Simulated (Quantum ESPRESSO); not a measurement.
# Calculated records

**C (Diamond): zone-centre phonons**

The structure is cubic, space group Fd-3m (No. 227). Conventional cell: a = 3.572 Å, b = 3.572 Å, c = 3.572 Å, α = 90.00°, β = 90.00°, γ = 90.00°. C has 4 C at 1.55 Å nearest.

```
C
1.0
    -1.78615    0.00000    1.78615
     0.00000    1.78615    1.78615
    -1.78615    1.78615    0.00000
C
2
Direct
  0.50000 0.50000 0.50000
  0.25000 0.25000 0.25000
```

```yaml
method: DFT PBE, scalar-relativistic, plane waves, PseudoDojo norm-conserving pseudopotentials
program: Quantum ESPRESSO 7.5
settings_of_one_run: cutoff 90 Ry, 12×12×12 k-mesh, fixed occupations, response threshold 1.00e-18, field response on, q point (0, 0, 0)
notes: These are harmonic frequencies at zero temperature: anharmonic shifts and linewidths and thermal expansion are left out.
space_group_after_relaxation: Fd-3m
volume_per_atom: 5.70 Å³
gap_on_the_k_mesh: 4.20 eV
highest_optical_zone_centre_mode_no_lo_to_term: 1290 cm⁻¹
mean_high_frequency_dielectric_constant: 5.78
imaginary_optical_modes_at_the_zone_centre_no_q_mesh_in_this_session: none
```

At the PBE level the optical modes of C (Diamond) at the zone centre lie at 1290 cm⁻¹. Over the series in V/V0 the highest listed mode runs from 1217.2 to 1371.8 cm⁻¹.

Wall times in the study that this comes from, which may hold more runs than are used here (PBE, C, 2 atoms), on shared hosts:

| program | run | k-mesh | cutoff | hardware | runs | wall time |
| --- | --- | --- | --- | --- | --- | --- |
| Quantum ESPRESSO's pw.x | SCF | 8×8×8 | 90 Ry | 4 MPI ranks of Arm Neoverse V2 | 1 | 1.3 s |
| Quantum ESPRESSO's pw.x | cell relaxation | 12×12×12 | 108 Ry | 4 MPI ranks of Arm Neoverse V2 | 1 | 6.3 s |
| Quantum ESPRESSO's pw.x | SCF | 12×12×12 | 90 Ry | 4 MPI ranks of Arm Neoverse V2 | 6 | 1.9 to 5.2 s each |
| Quantum ESPRESSO's ph.x | phonons by linear response | 12×12×12 | 90 Ry | 4 MPI ranks of Arm Neoverse V2 | 5 | 19 to 21 s each |
| Quantum ESPRESSO's dynmat.x | zone-centre modes, IR and Raman | 12×12×12 | 90 Ry | 1 thread of Arm Neoverse V2 | 1 | 0.46 s |

Each time is that of one step. Some steps read the files of earlier runs, which need not all be listed here.

[Host names and launcher messages were left out of these logs when they were recorded.]

[Logs are printed without paths, hosts, clocks, repeated set-up lines and the standing remarks that a program may print on its own settings, such as how far it seeks lower states.]

[Hosts, paths, dates, database ids (printed as entryN), source tags and the programs' standing remarks are cut or masked in the printed files.]
